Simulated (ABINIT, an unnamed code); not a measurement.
An input for ABINIT 10.8.3 (MgO (P6_3/mmc)):

```
acell 3*1.0 Angstrom
rprim 
  3.486377862706 0.000000000024 0.000000000000
  -1.743188931373 3.019291796283 0.000000000000
  0.000000000000 0.000000000000 4.178041220000
ntypat 2
znucl 12 8
natom 4
typat 1 1 2 2
xred 
  0.666666666667 0.333333333333 0.750000000000
  0.333333333333 0.666666666667 0.250000000000
  0.666666666667 0.333333333333 0.250000000000
  0.333333333333 0.666666666667 0.750000000000
pp_dirpath "pseudos"
pseudos "Mg.upf, O.upf"
ecut 38
ngkpt 6 6 6
nshiftk 1
shiftk 0.11 0.21 0.31
kptopt 3
chksymbreak 0
istwfk *1
occopt 1
irdwfk 1
optdriver 99
bs_calctype 1
mbpt_sciss 2.221 eV
bs_loband 11
nband 18
bs_exchange_term 1
bs_coulomb_term 21
bs_coupling 0
bs_algorithm 2
bs_freq_mesh 0 12 0.1 eV
zcut 0.15 eV
ecuteps 3
ecutwfn 19
inclvkb 2
mdf_epsinf 3.03
irdden 1
bs_haydock_niter 300
bs_haydock_tol -0.02 0
indata_prefix "in"
outdata_prefix "out"
tmpdata_prefix "tmp"
```

```sh
OMP_NUM_THREADS=1 mpirun -n 4 abinit run.abi > log
```

Estimate wall time and host memory on 4 MPI ranks of Intel Xeon Platinum 8488C (Sapphire Rapids), shared host.

It took 71 s; on shared hardware allow 35 s to 2.4 min. Peak host memory was 1.8 GiB.

The kernel grows as the square of the matrix size, and full diagonalisation as its cube.

[Paths, hosts, dates, memory and timing lines, banners, echoed tables and standing remarks are left out of the program output.]

[Logs are printed without paths, hosts, clocks, repeated set-up lines and the standing remarks that a program may print on its own settings, such as how far it seeks lower states.]

[Runs of the session that timed out or met a known fault of the program may be left out.]

[Hosts, paths, dates, database ids (printed as entryN), source tags and the programs' standing remarks are cut or masked in the printed files.]

[G0W0 gaps are taken among the corrected bands and points alone; a level outside them can change the order at an edge.]

[Where the unnamed code stands beside ABINIT at settings called matched, ABINIT's density can come from a denser mesh and the files from another edition; pairs whose starting gaps differed by over 0.03 eV were left out, so agreement reads better than it is.]
